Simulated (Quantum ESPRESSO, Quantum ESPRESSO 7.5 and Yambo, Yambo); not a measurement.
**A GW chain in Yambo: TlCl (Pm-3m)**

Aim: the G0W0 gap of TlCl (Pm-3m) on PBE, step by step.

Method: PBE and many-body steps on it, plane waves, in Quantum ESPRESSO 7.5 and Yambo 5.3.0.

The database entry behind the starting cell differs from later determinations by our own check (0.1 to 0.3 % short, probably kX units), so it need not match the best structure at ambient conditions.

**1. Starting point**

It takes space group Pm-3m (No. 221, cubic). The conventional cell has a = 3.834 Å, b = 3.834 Å, c = 3.834 Å, α = 90.00°, β = 90.00°, γ = 90.00°. Nearest to Tl lie 8 Cl at 3.32 Å. Nearest to Cl lie 8 Tl at 3.32 Å. Farther neighbours and most contacts between anions are not listed.

The cell and positions come from the Crystallography Open Database and are kept as given unless a step says otherwise. Spin-orbit coupling is left out unless a step names it.

**2. Ground state**

This step: Quantum ESPRESSO 7.5; DFT, PBE, plane waves, norm-conserving pseudopotentials.

The ground-state density comes first.

pw.in

```
&control
  calculation = 'scf'
  prefix = 'x'
  outdir = 'o'
  pseudo_dir = 'pseudo'
/
&system
  ibrav = 0
  nat = 2
  ntyp = 2
  ecutwfc = 76.0
  nbnd = 19
  force_symmorphic = .true.
/
&electrons
  conv_thr = 1e-10
  electron_maxstep = 80
  mixing_beta = 0.5
/
ATOMIC_SPECIES
  Tl 204.38 Tl.upf
  Cl 35.45 Cl.upf
CELL_PARAMETERS angstrom
  3.8340000000 0.0000000000 0.0000000000
  0.0000000000 3.8340000000 0.0000000000
  0.0000000000 0.0000000000 3.8340000000
ATOMIC_POSITIONS crystal
  Tl 0.0000000000 0.0000000000 0.0000000000
  Cl 0.5000000000 0.5000000000 0.5000000000
K_POINTS automatic
  6 6 6 0 0 0
```

Run with:

```console
$ OMP_NUM_THREADS=1 mpirun -n 4 pw.x -nk 4 -in pw.in > pw.out
```

Log:

```text
Program PWSCF v.7.5 starts

     This program is part of the open-source Quantum ESPRESSO suite
     for quantum simulation of materials; please cite
         "P. Giannozzi et al., J. Phys.:Condens. Matter 21 395502 (2009);
         "P. Giannozzi et al., J. Phys.:Condens. Matter 29 465901 (2017);
         "P. Giannozzi et al., J. Chem. Phys. 152 154105 (2020);
     in publications or presentations arising from this work. More details at
     Message from routine setup:
     using ibrav=0 with symmetry is DISCOURAGED, use correct ibrav instead

     G-vector sticks info

     bravais-lattice index     =            0
     lattice parameter (alat)  =       7.2452  a.u.
     unit-cell volume          =     380.3233 (a.u.)^3
     number of atoms/cell      =            2
     number of atomic types    =            2
     number of electrons       =        28.00
     number of Kohn-Sham states=           19
     kinetic-energy cutoff     =      76.0000  Ry
     charge density cutoff     =     304.0000  Ry
     scf convergence threshold =      1.0E-10
     mixing beta               =       0.5000
     number of iterations used =            8  plain     mixing
     Exchange-correlation= PBE
                           (   1   4   3   4   0   0   0)

     celldm(1)=   7.245210  celldm(2)=   0.000000  celldm(3)=   0.000000
     celldm(4)=   0.000000  celldm(5)=   0.000000  celldm(6)=   0.000000

     crystal axes: (cart. coord. in units of alat)
               a(1) = (   1.000000   0.000000   0.000000 )
               a(2) = (   0.000000   1.000000   0.000000 )
               a(3) = (   0.000000   0.000000   1.000000 )

     reciprocal axes: (cart. coord. in units 2 pi/alat)
               b(1) = (  1.000000  0.000000  0.000000 )
               b(2) = (  0.000000  1.000000  0.000000 )
               b(3) = (  0.000000  0.000000  1.000000 )
     Pseudo is Norm-conserving + core correction, Zval = 21.0
     Generated using ONCVPSP code by D. R. Hamann
     Using radial grid of 2026 points,  7 beta functions with:
     Pseudo is Norm-conserving + core correction, Zval =  7.0
     Generated using ONCVPSP code by D. R. Hamann
     Using radial grid of 1028 points,  6 beta functions with:
     Tl               21.00   204.38000     Tl( 1.00)
     Cl                7.00    35.45000     Cl( 1.00)

     48 Sym. Ops., with inversion, found

   Cartesian axes

     site n.     atom                  positions (alat units)
         1        Tl     tau(   1) = (   0.0000000   0.0000000   0.0000000  )
         2        Cl     tau(   2) = (   0.5000000   0.5000000   0.5000000  )

     number of k points=    20
                       cart. coord. in units 2pi/alat
        k(    1) = (   0.0000000   0.0000000   0.0000000), wk =   0.0092593
        k(    2) = (   0.0000000   0.0000000   0.1666667), wk =   0.0555556
        k(    3) = (   0.0000000   0.0000000   0.3333333), wk =   0.0555556
        k(    4) = (   0.0000000   0.0000000  -0.5000000), wk =   0.0277778
        k(    5) = (   0.0000000   0.1666667   0.1666667), wk =   0.1111111
        k(    6) = (   0.0000000   0.1666667   0.3333333), wk =   0.2222222
        k(    7) = (   0.0000000   0.1666667  -0.5000000), wk =   0.1111111
        k(    8) = (   0.0000000   0.3333333   0.3333333), wk =   0.1111111
        k(    9) = (   0.0000000   0.3333333  -0.5000000), wk =   0.1111111
        k(   10) = (   0.0000000  -0.5000000  -0.5000000), wk =   0.0277778
     [... 8 further rows ...]
        k(   19) = (   0.3333333  -0.5000000  -0.5000000), wk =   0.0555556
        k(   20) = (  -0.5000000  -0.5000000  -0.5000000), wk =   0.0092593

     Dense  grid:    34049 G-vectors     FFT dimensions: (  45,  45,  45)

     Initial potential from superposition of free atoms

     starting charge      27.9950, renormalised to      28.0000
     Starting wfcs are   17 randomized atomic wfcs +    2 random wfcs

     per-process dynamical memory:    31.6 Mb

     Self-consistent Calculation

     iteration #  1     ecut=    76.00 Ry     beta= 0.50

     Threshold (ethr) on eigenvalues was too large:
     Diagonalizing with lowered threshold

     total energy              =    -415.03210757 Ry
     estimated scf accuracy    <       0.08675377 Ry

     iteration #  2     ecut=    76.00 Ry     beta= 0.50

     total energy              =    -415.05489661 Ry
     estimated scf accuracy    <       0.00770001 Ry

     iteration #  3     ecut=    76.00 Ry     beta= 0.50

     total energy              =    -415.05599367 Ry
     estimated scf accuracy    <       0.00075714 Ry

     iteration #  4     ecut=    76.00 Ry     beta= 0.50

     total energy              =    -415.05607100 Ry
     estimated scf accuracy    <       0.00001937 Ry

     iteration #  5     ecut=    76.00 Ry     beta= 0.50

     total energy              =    -415.05605109 Ry
     estimated scf accuracy    <       0.00007219 Ry

     iteration #  6     ecut=    76.00 Ry     beta= 0.50

     total energy              =    -415.05606569 Ry
     estimated scf accuracy    <       0.00000182 Ry

     iteration #  7     ecut=    76.00 Ry     beta= 0.50

     total energy              =    -415.05606606 Ry
     estimated scf accuracy    <       0.00000012 Ry

     iteration #  8     ecut=    76.00 Ry     beta= 0.50

     total energy              =    -415.05606607 Ry
     estimated scf accuracy    <       0.00000001 Ry

     iteration #  9     ecut=    76.00 Ry     beta= 0.50

     total energy              =    -415.05606607 Ry
     estimated scf accuracy    <          3.8E-10 Ry

     iteration # 10     ecut=    76.00 Ry     beta= 0.50

     End of self-consistent calculation

          k = 0.0000 0.0000 0.0000 (  4337 PWs)   bands (ev):

  -118.6093 -63.7155 -63.7155 -63.7155  -7.1470  -3.3081  -3.3081  -3.0638
    -3.0638  -3.0638   2.0752   5.1077   5.1077   5.1077  14.4337  14.4337
    14.4551  14.4551  14.4551

          k = 0.0000 0.0000 0.1667 (  4248 PWs)   bands (ev):

  -118.6091 -63.7157 -63.7155 -63.7155  -7.0872  -3.3044  -3.2641  -3.0842
    -3.0842  -3.0619   1.8358   5.2094   5.2094   5.3345  12.2775  14.1348
    14.1348  14.5996  16.0531

          k = 0.0000 0.0000 0.3333 (  4228 PWs)   bands (ev):

  -118.6091 -63.7160 -63.7155 -63.7155  -6.9617  -3.2972  -3.1801  -3.1245
    -3.1245  -3.0582   1.3939   5.4244   5.4244   5.9928   9.9717  13.5018
    13.5018  15.0373  18.2822

          k = 0.0000 0.0000-0.5000 (  4220 PWs)   bands (ev):

     [... further k-points ...]

     highest occupied, lowest unoccupied level (ev):     6.6329    8.7169

!    total energy              =    -415.05606607 Ry
     estimated scf accuracy    <          3.8E-11 Ry

     The total energy is the sum of the following terms:
     one-electron contribution =    -230.58628602 Ry
     hartree contribution      =     117.74791698 Ry
     xc contribution           =     -77.78735634 Ry
     ewald contribution        =    -224.43034069 Ry

     convergence has been achieved in  10 iterations

     XML data file, charge density, pseudopotentials, collected wavefunctions

=------------------------------------------------------------------------------=
   JOB DONE.
=------------------------------------------------------------------------------=
```

It took 6.8 s on 4 MPI ranks of Arm Neoverse V2, shared host; peak memory 0.28 GiB; 27 s of CPU time.

This step gave:

```yaml
total_energy: -5647.1255 eV
gap: 2.084 eV
k_of_the_valence_top: 0, 0, -0.5
k_of_the_conduction_bottom: 0, 0, -0.5
least_direct_gap: 2.084 eV
```

The gap is direct, at (0.000, 0.000, -0.500).

**3. Bands along the symmetry lines**

Levels along a band path, at the cheap level, show where the edges lie and whether the meshes to come will hold them.

pw.in

```
&control
  calculation = 'bands'
  prefix = 'x'
  outdir = 'o'
  pseudo_dir = 'pseudo'
/
&system
  ibrav = 0
  nat = 2
  ntyp = 2
  ecutwfc = 76.0
  nbnd = 20
  force_symmorphic = .true.
/
&electrons
  conv_thr = 1e-9
  electron_maxstep = 80
  diago_full_acc = .true.
  diago_thr_init = 5e-6
/
ATOMIC_SPECIES
  Tl 204.38 Tl.upf
  Cl 35.45 Cl.upf
CELL_PARAMETERS angstrom
  3.8340000000 0.0000000000 0.0000000000
  0.0000000000 3.8340000000 0.0000000000
  0.0000000000 0.0000000000 3.8340000000
ATOMIC_POSITIONS crystal
  Tl 0.0000000000 0.0000000000 0.0000000000
  Cl 0.5000000000 0.5000000000 0.5000000000
K_POINTS crystal
  50
  0.00000000 0.00000000 0.00000000 1
  0.00000000 0.06250000 0.00000000 1
  0.00000000 0.12500000 0.00000000 1
  0.00000000 0.18750000 0.00000000 1
  0.00000000 0.25000000 0.00000000 1
  0.00000000 0.31250000 0.00000000 1
  0.00000000 0.37500000 0.00000000 1
  0.00000000 0.43750000 0.00000000 1
  0.00000000 0.50000000 0.00000000 1
  0.06250000 0.50000000 0.00000000 1
  0.12500000 0.50000000 0.00000000 1
  0.18750000 0.50000000 0.00000000 1
  0.25000000 0.50000000 0.00000000 1
  0.31250000 0.50000000 0.00000000 1
  0.37500000 0.50000000 0.00000000 1
  0.43750000 0.50000000 0.00000000 1
  0.50000000 0.50000000 0.00000000 1
  0.43750000 0.43750000 0.00000000 1
  0.37500000 0.37500000 0.00000000 1
  0.31250000 0.31250000 0.00000000 1
  0.25000000 0.25000000 0.00000000 1
  0.18750000 0.18750000 0.00000000 1
  0.12500000 0.12500000 0.00000000 1
  0.06250000 0.06250000 0.00000000 1
  0.00000000 0.00000000 0.00000000 1
  0.06250000 0.06250000 0.06250000 1
  0.12500000 0.12500000 0.12500000 1
  0.18750000 0.18750000 0.18750000 1
  0.25000000 0.25000000 0.25000000 1
  0.31250000 0.31250000 0.31250000 1
  0.37500000 0.37500000 0.37500000 1
  0.43750000 0.43750000 0.43750000 1
  0.50000000 0.50000000 0.50000000 1
  0.43750000 0.50000000 0.43750000 1
  0.37500000 0.50000000 0.37500000 1
  0.31250000 0.50000000 0.31250000 1
  0.25000000 0.50000000 0.25000000 1
  0.18750000 0.50000000 0.18750000 1
  0.12500000 0.50000000 0.12500000 1
  0.06250000 0.50000000 0.06250000 1
  0.00000000 0.50000000 0.00000000 1
  0.50000000 0.50000000 0.50000000 1
  0.50000000 0.50000000 0.43750000 1
  0.50000000 0.50000000 0.37500000 1
  0.50000000 0.50000000 0.31250000 1
  0.50000000 0.50000000 0.25000000 1
  0.50000000 0.50000000 0.18750000 1
  0.50000000 0.50000000 0.12500000 1
  0.50000000 0.50000000 0.06250000 1
  0.50000000 0.50000000 0.00000000 1
```

Log:

```text
[banner, memory and clock lines left out]
Program PWSCF v.7.5 starts

     Atomic positions and unit cell read from directory:
     o/x.save/

     Message from routine setup:
     using ibrav=0 with symmetry is DISCOURAGED, use correct ibrav instead

     G-vector sticks info

     bravais-lattice index     =            0
     lattice parameter (alat)  =       7.2452  a.u.
     unit-cell volume          =     380.3233 (a.u.)^3
     number of atoms/cell      =            2
     number of atomic types    =            2
     number of electrons       =        28.00
     number of Kohn-Sham states=           20
     kinetic-energy cutoff     =      76.0000  Ry
     charge density cutoff     =     304.0000  Ry
     Exchange-correlation= PBE
                           (   1   4   3   4   0   0   0)

     celldm(1)=   7.245210  celldm(2)=   0.000000  celldm(3)=   0.000000
     celldm(4)=   0.000000  celldm(5)=   0.000000  celldm(6)=   0.000000

     crystal axes: (cart. coord. in units of alat)
               a(1) = (   1.000000   0.000000   0.000000 )
               a(2) = (   0.000000   1.000000   0.000000 )
               a(3) = (   0.000000   0.000000   1.000000 )

     reciprocal axes: (cart. coord. in units 2 pi/alat)
               b(1) = (  1.000000  0.000000  0.000000 )
               b(2) = (  0.000000  1.000000  0.000000 )
               b(3) = (  0.000000  0.000000  1.000000 )
     Pseudo is Norm-conserving + core correction, Zval = 21.0
     Generated using ONCVPSP code by D. R. Hamann
     Using radial grid of 2026 points,  7 beta functions with:
     Pseudo is Norm-conserving + core correction, Zval =  7.0
     Generated using ONCVPSP code by D. R. Hamann
     Using radial grid of 1028 points,  6 beta functions with:
     Tl               21.00   204.38000     Tl( 1.00)
     Cl                7.00    35.45000     Cl( 1.00)

     48 Sym. Ops., with inversion, found

   Cartesian axes

     site n.     atom                  positions (alat units)
         1        Tl     tau(   1) = (   0.0000000   0.0000000   0.0000000  )
         2        Cl     tau(   2) = (   0.5000000   0.5000000   0.5000000  )

     number of k points=    50
                       cart. coord. in units 2pi/alat
        k(    1) = (   0.0000000   0.0000000   0.0000000), wk =   0.0400000
        k(    2) = (   0.0000000   0.0625000   0.0000000), wk =   0.0400000
        k(    3) = (   0.0000000   0.1250000   0.0000000), wk =   0.0400000
[...]
[... 38 further rows ...]
        k(   49) = (   0.5000000   0.5000000   0.0625000), wk =   0.0400000
        k(   50) = (   0.5000000   0.5000000   0.0000000), wk =   0.0400000

     Dense  grid:    34049 G-vectors     FFT dimensions: (  45,  45,  45)

     The potential is recalculated from file :
     o/x.save/charge-density

     Starting wfcs are   17 randomized atomic wfcs +    3 random wfcs

     Band Structure Calculation

     End of band structure calculation

          k = 0.0000 0.0000 0.0000 (  4337 PWs)   bands (ev):

  -118.6092 -63.7155 -63.7155 -63.7155  -7.1469  -3.3080  -3.3080  -3.0637
    -3.0637  -3.0637   2.0752   5.1077   5.1077   5.1077  14.4337  14.4337
    14.4551  14.4551  14.4551  19.1562

          k = 0.0000 0.0625 0.0000 (  4260 PWs)   bands (ev):

  -118.6090 -63.7155 -63.7155 -63.7155  -7.1380  -3.3075  -3.3013  -3.0668
[...]
14.4064  14.4574  15.0424  19.3942

          k = 0.0000 0.1250 0.0000 (  4256 PWs)   bands (ev):

[...]
14.2674  14.5279  15.6234  19.9807

[...]
k = 0.5000 0.5000 0.0625 (  4264 PWs)   bands (ev):

[...]
14.5854  15.1600  18.0134  18.0134

          k = 0.5000 0.5000 0.0000 (  4260 PWs)   bands (ev):

  -118.6091 -63.7161 -63.7161 -63.7154  -6.7895  -3.2117  -3.1223  -3.1222
    -3.0877  -2.9974   3.2683   3.6475   3.6475   5.5824  11.5232  11.5232
    15.0366  15.1054  17.9435  17.9436

     XML data file, pseudopotentials, collected wavefunctions
```

It took 4.4 s on 4 MPI ranks; peak memory 0.24 GiB.

This step gave:

```
gap                        : 2.084 eV
k of the valence top       : 0, 0.5, 0
k of the conduction bottom : 0, 0.5, 0
least direct gap           : 2.084 eV
```

The gap is 2.084 eV, as in the run before at this level.

The electronic bands at the labelled points (eV, zero at the top of the highest filled band):

```csv
point,band 11,band 12,band 13,band 14,band 15,band 16,band 17,band 18
Γ,-4.56,-1.53,-1.53,-1.53,7.80,7.80,7.82,7.82
halfway,-5.02,-1.32,-1.32,-1.02,4.44,7.18,7.18,8.16
X,-5.44,-1.09,-1.09,0.00,2.08,6.56,6.56,8.73
halfway,-4.87,-2.21,-1.07,-1.01,3.49,5.45,7.27,9.26
M,-3.36,-2.99,-2.99,-1.05,4.89,4.89,8.40,8.47
halfway,-4.88,-2.29,-1.20,-0.48,4.12,5.61,7.27,9.32
Γ,-4.56,-1.53,-1.53,-1.53,7.80,7.80,7.82,7.82
halfway,-4.60,-1.97,-1.97,-0.62,4.84,4.84,5.36,10.57
R,-2.16,-2.02,-2.02,-2.02,2.54,2.54,2.54,12.84
halfway,-4.30,-2.19,-1.60,-1.27,3.74,4.04,6.31,10.49
X,-5.44,-1.09,-1.09,0.00,2.08,6.56,6.56,8.73
jump to R,-2.16,-2.02,-2.02,-2.02,2.54,2.54,2.54,12.84
halfway,-2.89,-2.56,-2.56,-1.57,3.67,3.67,4.83,10.16
M,-3.36,-2.99,-2.99,-1.05,4.89,4.89,8.40,8.47
```

The electronic bands as a text plot (rows in eV, shown from -8.0 to 7.8 only):

```
    7.5 |++++       +     +++++++++
    6.8 |+   +++++++            ++ ++                +++++     +
    6.2 | +      ++           ++     +              +   +     +
    5.5 |  +       ++      +++        +++++           ++
    4.9 |            ++++++   +         ++        ++ +       +  +
    4.2 |   +        +    ++++            +++    +  +       + ++
    3.5 |    +      +                      ++     ++++      ++
    2.9 |     +    +                         +  ++    ++  ++
    2.2 |      ++++                           ++        ++
    1.6 |
    0.9 |
    0.2 |       **                                       *
   -0.4 |    ***  **        ***      *****            ***
   -1.1 | ************************ **     *         ******    ***
   -1.7 |**       ** *    *   **************************  ****
   -2.4 |           * * ** ***               ********     ****
   -3.1 |            ******                **    *           ****
   -3.7 |             * **                        **
   -4.4 |**          *    *     *****   ***         *
   -5.0 |  ****   ***      *****     ***             ***
   -5.7 |      ***                                      **
   -6.4 |
   -7.0 |
   -7.7 |
         Γ      X      M          Γ            R        X|R     M
```

[end of part 1 of 3]

[Paths, hosts, dates, memory and timing lines, banners, echoed tables and standing remarks are left out of the program output.]

[Logs are printed without paths, hosts, clocks, repeated set-up lines and the standing remarks that a program may print on its own settings, such as how far it seeks lower states.]

[Runs of the session that timed out or met a known fault of the program may be left out.]

[Hosts, paths, dates, database ids (printed as entryN), source tags and the programs' standing remarks are cut or masked in the printed files.]
